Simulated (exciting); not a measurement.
# Core excitons at the Sn L₃ edge of SnS, part 2 of 2

How far do the exchange and direct terms reshape the Sn L₃ edge of SnS?

exciting sodium; X-ray absorption, core-level Bethe-Salpeter equation, exchange and statically screened direct term, Tamm-Dancoff, all-electron LAPW+lo LDA.

So far. Step 3 (A richer basis for the empty states): Against the first ground state the total energy moves by -4 meV an atom and the gap by 0.01 eV.

## 4. Screening, kernels and BSE for Sn atom 1

The absorber has 6 S at 2.90 Å (octahedral, site symmetry m-3m).

Contents of input.xml:

```
<input>
  <title>SnS</title>
  <structure speciespath="." autormt="false" epslat="1.0e-5">
    <crystal>
      <basevect>0.0000000000 5.4802057604 5.4802057604</basevect>
      <basevect>5.4802057604 0.0000000000 5.4802057604</basevect>
      <basevect>5.4802057604 5.4802057604 0.0000000000</basevect>
    </crystal>
    <species speciesfile="Sn.xml" rmt="2.300">
      <atom coord="0.5000000000 0.5000000000 0.5000000000"/>
    </species>
    <species speciesfile="S.xml" rmt="2.300">
      <atom coord="0.0000000000 0.0000000000 0.0000000000"/>
    </species>
  </structure>
  <groundstate do="skip" xctype="LDA_PW" ngridk="4 4 4" rgkmax="7" gmaxvr="14" nempty="8" swidth="0.001" maxscl="100" epsengy="1e-5"/>
  <xs xstype="BSE" ngridk="4 4 4" ngridq="4 4 4" vkloff="0.097 0.273 0.493" rgkmax="7" nempty="23" gqmax="3" lmaxapwwf="5" lmaxemat="3" broad="0.05071" tevout="true">
    <energywindow intv="141.117 142.734" points="439"/>
    <screening screentype="full" nempty="41"/>
    <BSE xas="true" xasspecies="1" xasatom="1" xasedge="L3" bsetype="singlet" nstlxas="1 19"/>
    <qpointset>
      <qpoint>0 0 0</qpoint>
    </qpointset>
    <plan>
      <doonly task="xsgeneigvec"/>
      <doonly task="writepmatxs"/>
      <doonly task="scrgeneigvec"/>
      <doonly task="scrwritepmat"/>
      <doonly task="screen"/>
      <doonly task="scrcoulint"/>
    </plan>
  </xs>
</input>
```

Contents of input.xml for the exchange start (cutoff and plan only):

```
  gqmax="2"
  <plan>
    <doonly task="exccoulint"/>
  </plan>
```

Contents of input.xml for the last start (plan only):

```
  <plan>
    <doonly task="bse"/>
  </plan>
```

Run with:

```bash
> OMP_NUM_THREADS=1 mpirun -n 2 exciting
> OMP_NUM_THREADS=1 mpirun -n 2 exciting
> OMP_NUM_THREADS=2 exciting
```

Numbers of over 12 decimals in the logs are rounded to 6 here.

Output:

```text
| EXCITING SODIUM started for task xsgeneigvec ( 301)                          =
One-shot GS runs for BSE calculations
One-shot GS runs for k+qmt/2 grids
Info(xsgeneigvec): Generating eigenvectors for Q-point      1
Info(xsgeneigvec): Generation of eigenvectors finished
| EXCITING SODIUM started for task writepmatxs ( 320)                          =
Info(writepmatxs): Momentum matrix elements finished
| EXCITING SODIUM started for task scrgeneigvec ( 401)                         =
One-shot GS runs for BSE calculations
One-shot GS runs for k+qmt/2 grids
Info(xsgeneigvec): Generating eigenvectors for Q-point      1
Using screening GS parameters.
Info(xsgeneigvec): Generation of eigenvectors finished
| EXCITING SODIUM started for task scrwritepmat ( 420)                         =
Info(writepmatxs): Momentum matrix elements finished
Info(scrwritepmat): Momentum matrix elements for screening finished
| EXCITING SODIUM started for task screen ( 430)                               =
Info(screenlauncher): Calculating screening for unshifted q-grid.
Info(screenlauncher): Number of q points:       8
Info(screenlauncher): lowest (partially)  unoccupied state:     14
Info(screenlauncher): highest (partially) occupied state  :     13
Info(screenlauncher): number of occupied states considered:   13
Info(screenlauncher): number of unoccupied states considered:   42
Info(screenlauncher): Starting loop over q-points
Info(screenlauncher): Screening for unshifted q-grid finished
Info(screenlauncher): Screening finished
| EXCITING SODIUM started for task scrcoulint ( 440)                           =
Info(scrcoulintlauncher): Setting up screened Coulomb interaction matrix W.
Info(scrcoulintlauncher): Using momentum transfer vectors from list :   1 to  1
Info(scrcoulintlauncher): Calculating screened Coulomb interaction matrix W
Info(scrcoulintlauncher): Momentum transfer list index: iqmt=  1
Info(scrcoulintlauncher): Momentum transfer: vqmtl=   0.000   0.000   0.000
Info(scrcoulintlauncher): Calculating RR block of W
Info(scrcoulint): Inspecting occupations...
Info(setranges_modxs): Number of non-reduced k-points:       64
Info(setranges_modxs): Number of states considered:       37
Info(setranges_modxs): Number of (partially) occupied states:       30
Info(setranges_modxs): Highest (partially) occupied states:       13
Info(setranges_modxs): Number of (partially) unoccupied states:       24
Info(setranges_modxs): Lowest (partially) unoccupied states:       14
Info(scrcoulint): Selecting transitions...
Info(select_transitions): Inspecting transitions in the  band interval:
  lowest occupied state:   7
  highest occupied state:  10
  lowest unoccupied state:  14
  highest unoccupied state:  32
  Opening gap with a scissor of:      0.000/H      0.000/eV
Info(select_transitions): Number of participating transitions:    4864
Info(scrcoulint): Size of file SCCLI will be about     0.179024 GB
Info(scrcoulint): Using q-grid
Info(scrcoulint): Number of reduced q-points:      8
Info(scrcoulint): Number of non-reduced q-points:     64
Info(scrcoulint): Calculating W(G1,G2,qr) fourier coefficients
Info(scrcoulint): Calculating W matrix elements
Info(scrcoulintlauncher): Screened coulomb interaction finished for iqmt=   1
| EXCITING SODIUM started for task exccoulint ( 441)                           =
Info(exccoulintlauncher): Setting up exchange interaction matrix V.
Info(exccoulintlauncher): Using momentum transfer vectors from list :   1 to  1
Info(exccoulintlauncher):Calculating exchange interaction matrix V
Info(exccoulintlauncher): Momentum transfer list index: iqmt=  1
Info(exccoulintlauncher): Momentum transfer: vqmtl=   0.000   0.000   0.000
Info(exccoulintlauncher): Calculating RR block of V
Info(exccoulint): Inspecting occupations...
Info(setranges_modxs): Number of non-reduced k-points:       64
Info(setranges_modxs): Number of states considered:       37
Info(setranges_modxs): Number of (partially) occupied states:       30
Info(setranges_modxs): Highest (partially) occupied states:       13
Info(setranges_modxs): Number of (partially) unoccupied states:       24
Info(setranges_modxs): Lowest (partially) unoccupied states:       14
Info(exccoulint): Selecting transitions...
Info(select_transitions): Inspecting transitions in the  band interval:
  lowest occupied state:   7
  highest occupied state:  10
  lowest unoccupied state:  14
  highest unoccupied state:  32
  Opening gap with a scissor of:      0.000/H      0.000/eV
Info(select_transitions): Number of participating transitions:    4864
Info(exccoulint): Size of file EXCLI will be about     0.179024 GB
Info(exccoulint): Generating plane wave matrix elements for momentum transfer iqmt=   1
  Timing (in seconds)	   :     907.644
Info(exccoulint): Generating V matrix elements
Info(exccoulint): Zeroing Coulomb potential at G+qmt index:  1
Info(exccoulintlauncher): Exchange interaction finished for iqmt=   1
| EXCITING SODIUM started for task bse ( 445)                                  =
Info(bselauncher): Init time:    1.415239
Info(bselauncher): Setting up and diagonalizing BSE Hamiltonian.
Info(bselauncher): Using momentum transfer vectors from list :   1 to  1
Info(bselauncher): Distributing qmt-points over   1 processes.
Info(bselauncher): BSE type: singlet
Info(bselauncher): Momentum transfer list index: iqmt=  1
Info(bselauncher): Momentum transfer: vqmtl=   0.000   0.000   0.000
Info(bse): Inspecting occupations...
Info(setranges_modxs): Number of non-reduced k-points:       64
Info(setranges_modxs): Number of states considered:       37
Info(setranges_modxs): Number of (partially) occupied states:       30
Info(setranges_modxs): Highest (partially) occupied states:       13
Info(setranges_modxs): Number of (partially) unoccupied states:       24
Info(setranges_modxs): Lowest (partially) unoccupied states:       14
Info(select_transitions): Inspecting transitions in the  band interval:
  lowest occupied state:   7
  highest occupied state:  10
  lowest unoccupied state:  14
  highest unoccupied state:  32
  Opening gap with a scissor of:      0.000/H      0.000/eV
Info(select_transitions): Number of participating transitions:    4864
Info(bse): Selecting transitions...
Info(bse):bsegap (eV):  3851.914854
Info(bse): Assembling BSE matrix
  RR/RA blocks of global BSE-Hamiltonian:
  Size of the Hamiltonian:    4864
  Number of k-points:      64
  Distributing matrix to   1 processes
  Local matrix shape   4864 x  4864
Info(bse): max local RAM needed for BSE matrices ~     0.352539 GB
Info(setup_bse_block): Setting up RR part of hamiltonian
Info(setup_bse_block): Singlet spin state
Info(bse): Diagonalizing RR Hamiltonian (TDA)
Info(bse): Invoking Lapack routine ZHEEVR
      4864 eigen solutions found in the interval:
         i1=       1 i2=    4864
Info(bse): Writing excition energies and oscillator strengths to text file.
Info(makespectrum_dist): Making spectrum using formula for coupling with time reversed AR basis.
Info(makespectrum_dist): Using formalism for vanishing momentum transfer.
Info(writederived): Writing quantities derived from the macroscopic dielectric function.
Info(bselauncher): Spectrum finished for iqmt=  1
Info(bselauncher): All done for BSE type singlet
```

Elapsed: 34 min, on 2 MPI ranks of Intel Xeon at 2.50GHz (Skylake/Cascade Lake), shared host.

Wall time by task: xsgeneigvec 7.1 s, writepmatxs 20 s, scrgeneigvec 4.6 s, scrwritepmat 4.2 s, screen 3.1 min, scrcoulint 11 min, exccoulint 15 min, bse 3.3 min.

The Sn L₃ spectrum of Sn atom 1 (energy from the Kohn–Sham onset, core level to the lowest empty state found on the meshes used, 3851.91 eV; the shifted mesh sets it, since it comes nearer the band minimum than the ground-state mesh; Im ε scaled to the maximum of the singlet run; cut below the end of the band set):

| E (eV) | Im ε |
| --- | --- |
| -7.0 | 0.03 |
| -6.5 | 0.03 |
| -6.0 | 0.03 |
| -5.5 | 0.03 |
| -5.0 | 0.04 |
| -4.5 | 0.04 |
| -4.0 | 0.04 |
| -3.5 | 0.05 |
| -3.0 | 0.05 |
| -2.5 | 0.06 |
| -2.0 | 0.07 |
| -1.5 | 0.08 |
| -1.0 | 0.09 |
| -0.5 | 0.11 |
| 0.0 | 0.13 |
| 0.5 | 0.16 |
| 1.0 | 0.19 |
| 1.5 | 0.24 |
| 2.0 | 0.29 |
| 2.5 | 0.34 |
| 3.0 | 0.37 |
| 3.5 | 0.39 |
| 4.0 | 0.42 |
| 4.5 | 0.46 |
| 5.0 | 0.52 |
| 5.5 | 0.57 |
| 6.0 | 0.61 |
| 6.5 | 0.65 |
| 7.0 | 0.69 |
| 7.5 | 0.74 |
| 8.0 | 0.80 |
| 8.5 | 0.86 |
| 9.0 | 0.90 |
| 9.5 | 0.92 |
| 10.0 | 0.92 |
| 10.5 | 0.92 |
| 11.0 | 0.91 |
| 11.5 | 0.91 |
| 12.0 | 0.92 |
| 12.5 | 0.96 |
| 13.0 | 0.99 |
| 13.5 | 1.00 |
| 14.0 | 0.97 |
| 14.5 | 0.92 |
| 15.0 | 0.87 |
| 15.5 | 0.85 |
| 16.0 | 0.85 |
| 16.5 | 0.88 |
| 17.0 | 0.91 |
| 17.5 | 0.93 |
| 18.0 | 0.93 |
| 18.5 | 0.91 |

Maxima (height): 10.0 eV (0.92), 13.3 eV (1.00) and 17.7 eV (0.93).

The Hamiltonian has 4864 rows. The lowest groups of eigenvalues and the brightest ones, on the scale above. Core spinors bring spin-forbidden partners, so dark means forbidden by spin or by symmetry, and the shifted mesh splits states that symmetry would keep together:

| energy (eV) | states within 10 meV | relative strength |
| --- | --- | --- |
| -0.234 | 4 | 0.0035 |
| -0.151 | 4 | 0.019 |
| -0.078 | 4 | 0.0029 |
| 0.006 | 4 | 0.0014 |
| 0.083 | 4 | 0.014 |
| 0.104 | 4 | 0.014 |
| 1.528 | 4 | 0.050 |
| 7.903 | 8 | 0.44 |
| 8.586 | 4 | 1.00 |
| 9.558 | 4 | 0.61 |
| 10.108 | 8 | 0.46 |
| 12.996 | 4 | 0.50 |
| 13.019 | 8 | 0.67 |
| 13.964 | 8 | 0.46 |

## 5. Independent particles

input.xml, as its differences from that of step 4:

```diff
@@ -19,3 +19,3 @@
     <screening screentype="full" nempty="41"/>
-    <BSE xas="true" xasspecies="1" xasatom="1" xasedge="L3" bsetype="singlet" nstlxas="1 19"/>
+    <BSE xas="true" xasspecies="1" xasatom="1" xasedge="L3" bsetype="IP" nstlxas="1 19"/>
     <qpointset>
@@ -24,8 +24,3 @@
     <plan>
-      <doonly task="xsgeneigvec"/>
-      <doonly task="writepmatxs"/>
-      <doonly task="scrgeneigvec"/>
-      <doonly task="scrwritepmat"/>
-      <doonly task="screen"/>
-      <doonly task="scrcoulint"/>
+      <doonly task="bse"/>
     </plan>
```

Run with:

```bash
> OMP_NUM_THREADS=2 exciting
```

Output:

```text
| EXCITING SODIUM started for task bse ( 445)                                  =
Info(bselauncher): Init time:    1.412301
Info(bselauncher): Setting up and diagonalizing BSE Hamiltonian.
Info(bselauncher): Using momentum transfer vectors from list :   1 to  1
Info(bselauncher): Distributing qmt-points over   1 processes.
Info(bselauncher): BSE type: IP
Info(bselauncher): Momentum transfer list index: iqmt=  1
Info(bselauncher): Momentum transfer: vqmtl=   0.000   0.000   0.000
Info(bse): Inspecting occupations...
Info(setranges_modxs): Number of non-reduced k-points:       64
[...]
highest unoccupied state:  32
  Opening gap with a scissor of:      0.000/H      0.000/eV
Info(select_transitions): Number of participating transitions:    4864
Info(bse): Selecting transitions...
Info(bse):bsegap (eV):  3851.914854
Info(bse): IP requested, nothing much to do
Info(bse): Writing excition energies and oscillator strengths to text file.
Info(makespectrum_dist): Making spectrum using formula for coupling with time reversed AR basis.
Info(makespectrum_dist): Using formalism for vanishing momentum transfer.
Info(writederived): Writing quantities derived from the macroscopic dielectric function.
Info(bselauncher): Spectrum finished for iqmt=  1
Info(bselauncher): All done for BSE type IP
```

It took 3 s on 2 threads.

Maxima (height): 14.0 eV (0.97); the curve is highest at the end of the window. The spectrum differs from the singlet run by 19 % r.m.s. The highest maximum lies at 14.0 eV (0.97), against 13.3 eV (1.00).

## 6. Exchange alone

input.xml, as its differences from that of step 5:

```diff
@@ -19,3 +19,3 @@
     <screening screentype="full" nempty="41"/>
-    <BSE xas="true" xasspecies="1" xasatom="1" xasedge="L3" bsetype="IP" nstlxas="1 19"/>
+    <BSE xas="true" xasspecies="1" xasatom="1" xasedge="L3" bsetype="RPA" nstlxas="1 19"/>
     <qpointset>
```

Run with:

```bash
> OMP_NUM_THREADS=2 exciting
```

Output:

```text
| EXCITING SODIUM started for task bse ( 445)                                  =
Info(bselauncher): Init time:    1.371299
Info(bselauncher): Setting up and diagonalizing BSE Hamiltonian.
Info(bselauncher): Using momentum transfer vectors from list :   1 to  1
Info(bselauncher): Distributing qmt-points over   1 processes.
Info(bselauncher): BSE type: RPA
Info(bselauncher): Momentum transfer list index: iqmt=  1
Info(bselauncher): Momentum transfer: vqmtl=   0.000   0.000   0.000
Info(bse): Inspecting occupations...
Info(setranges_modxs): Number of non-reduced k-points:       64
[...]
Info(setup_bse_block): Setting up RR part of hamiltonian
Info(setup_bse_block): Using RPA approximation
Info(bse): Diagonalizing RR Hamiltonian (TDA)
Info(bse): Invoking Lapack routine ZHEEVR
      4864 eigen solutions found in the interval:
         i1=       1 i2=    4864
Info(bse): Writing excition energies and oscillator strengths to text file.
Info(makespectrum_dist): Making spectrum using formula for coupling with time reversed AR basis.
Info(makespectrum_dist): Using formalism for vanishing momentum transfer.
Info(writederived): Writing quantities derived from the macroscopic dielectric function.
Info(bselauncher): Spectrum finished for iqmt=  1
Info(bselauncher): All done for BSE type RPA
```

Elapsed: 3.4 min, on 2 threads.

Maxima (height): 14.0 eV (0.97); the curve is highest at the end of the window. The spectrum is that of the independent-particle run within 1 %.

## 7. Direct term alone

input.xml, as its differences from that of step 6:

```diff
@@ -19,3 +19,3 @@
     <screening screentype="full" nempty="41"/>
-    <BSE xas="true" xasspecies="1" xasatom="1" xasedge="L3" bsetype="RPA" nstlxas="1 19"/>
+    <BSE xas="true" xasspecies="1" xasatom="1" xasedge="L3" bsetype="triplet" nstlxas="1 19"/>
     <qpointset>
```

Run with:

```bash
> OMP_NUM_THREADS=2 exciting
```

Output:

```text
| EXCITING SODIUM started for task bse ( 445)                                  =
Info(bselauncher): Init time:    1.459765
Info(bselauncher): Setting up and diagonalizing BSE Hamiltonian.
Info(bselauncher): Using momentum transfer vectors from list :   1 to  1
Info(bselauncher): Distributing qmt-points over   1 processes.
Info(bselauncher): BSE type: triplet
Info(bselauncher): Momentum transfer list index: iqmt=  1
Info(bselauncher): Momentum transfer: vqmtl=   0.000   0.000   0.000
Info(bse): Inspecting occupations...
[...]
Info(setup_bse_block): Setting up RR part of hamiltonian
Info(setup_bse_block): Triplet spin state
Info(bse): Diagonalizing RR Hamiltonian (TDA)
Info(bse): Invoking Lapack routine ZHEEVR
      4864 eigen solutions found in the interval:
         i1=       1 i2=    4864
Info(bse): Writing excition energies and oscillator strengths to text file.
Info(makespectrum_dist): Making spectrum using formula for coupling with time reversed AR basis.
Info(makespectrum_dist): Using formalism for vanishing momentum transfer.
Info(writederived): Writing quantities derived from the macroscopic dielectric function.
Info(bselauncher): Spectrum finished for iqmt=  1
Info(bselauncher): All done for BSE type triplet
```

Run time: 3.4 min. Hardware: 2 threads.

Maxima (height): 10.0 eV (0.92), 13.3 eV (1.00) and 17.7 eV (0.93). The spectrum is that of the singlet run within 1 %.

## 8. From independent particles to the full kernel

| level | curve passes 0.15 (eV) | highest maximum (eV) | its height |
| --- | --- | --- | --- |
| IP | 1.5 | 14.0 | 0.97 |
| RPA | 1.5 | 14.0 | 0.97 |
| direct only | 0.4 | 13.3 | 1.00 |
| singlet | 0.4 | 13.3 | 1.00 |

| E (eV) | IP | RPA | direct only | singlet |
| --- | --- | --- | --- | --- |
| -7.0 | 0.02 | 0.02 | 0.03 | 0.03 |
| -6.0 | 0.02 | 0.02 | 0.03 | 0.03 |
| -5.0 | 0.03 | 0.03 | 0.04 | 0.04 |
| -4.0 | 0.03 | 0.03 | 0.04 | 0.04 |
| -3.0 | 0.04 | 0.04 | 0.05 | 0.05 |
| -2.0 | 0.05 | 0.05 | 0.07 | 0.07 |
| -1.0 | 0.06 | 0.06 | 0.09 | 0.09 |
| 0.0 | 0.09 | 0.09 | 0.13 | 0.13 |
| 1.0 | 0.13 | 0.13 | 0.19 | 0.19 |
| 2.0 | 0.19 | 0.19 | 0.29 | 0.29 |
| 3.0 | 0.25 | 0.25 | 0.37 | 0.37 |
| 4.0 | 0.28 | 0.28 | 0.42 | 0.42 |
| 5.0 | 0.34 | 0.34 | 0.52 | 0.52 |
| 6.0 | 0.43 | 0.43 | 0.61 | 0.61 |
| 7.0 | 0.50 | 0.50 | 0.69 | 0.69 |
| 8.0 | 0.58 | 0.58 | 0.80 | 0.80 |
| 9.0 | 0.66 | 0.66 | 0.90 | 0.90 |
| 10.0 | 0.72 | 0.72 | 0.92 | 0.92 |
| 11.0 | 0.77 | 0.77 | 0.91 | 0.91 |
| 12.0 | 0.81 | 0.81 | 0.92 | 0.92 |
| 13.0 | 0.91 | 0.91 | 0.99 | 0.99 |
| 14.0 | 0.97 | 0.97 | 0.97 | 0.97 |
| 15.0 | 0.93 | 0.93 | 0.87 | 0.87 |
| 16.0 | 0.90 | 0.90 | 0.85 | 0.85 |
| 17.0 | 0.98 | 0.98 | 0.91 | 0.91 |
| 18.0 | 1.07 | 1.07 | 0.93 | 0.93 |

## 9. What came out

* absorber and edge: Sn L₃, atom 1
* surroundings: 6 S at 2.90 Å (octahedral, site symmetry m-3m)
* first bright state: 1.53 eV from the Kohn–Sham onset, on this mesh
* highest maximum: 13.3 eV
* cost of the BSE run: 34 min on 2 MPI ranks of Intel Xeon at 2.50GHz (Skylake/Cascade Lake), shared host; the last task ran on as many threads

What this shows: Is a core exciton bound? No bright one: the first bright state (over 5 % of the brightest) lies at 1.53 eV from the Kohn–Sham onset; weaker or dark states reach down to -0.23 eV. Exchange alone changes the independent-particle spectrum by 0.0 % r.m.s. Leaving exchange out of the full kernel changes the spectrum by 0.0 % r.m.s. Binding energies aren't converged on 64 k points, and fine structure above the first lines is partly noise of the mesh. Exchange and the short-range direct term aren't converged in the kernel cutoff. The zero comes from the shifted mesh, which comes near the band minimum without meeting it. The conduction states carry no spin here, so the exchange coupling to the spinor core hole is only partly held. This core level is treated alone, with no coupling to its spin–orbit partner. The Kohn–Sham onset, 3852 eV, is no photon energy (tabulated edge of the element: 3929 eV): the scale needs a rigid shift. Bands and screening come from semilocal DFT, whose small gap overscreens. Vibrations and energy-dependent lifetimes are left out. The structure is a published determination, not relaxed.

[Banner, clock and machine lines of the logs are left out without a mark of their own.]

[Logs are printed without paths, hosts, clocks, repeated set-up lines and the standing remarks that a program may print on its own settings, such as how far it seeks lower states.]

[Hosts, paths, dates, database ids (printed as entryN), source tags and the programs' standing remarks are cut or masked in the printed files.]
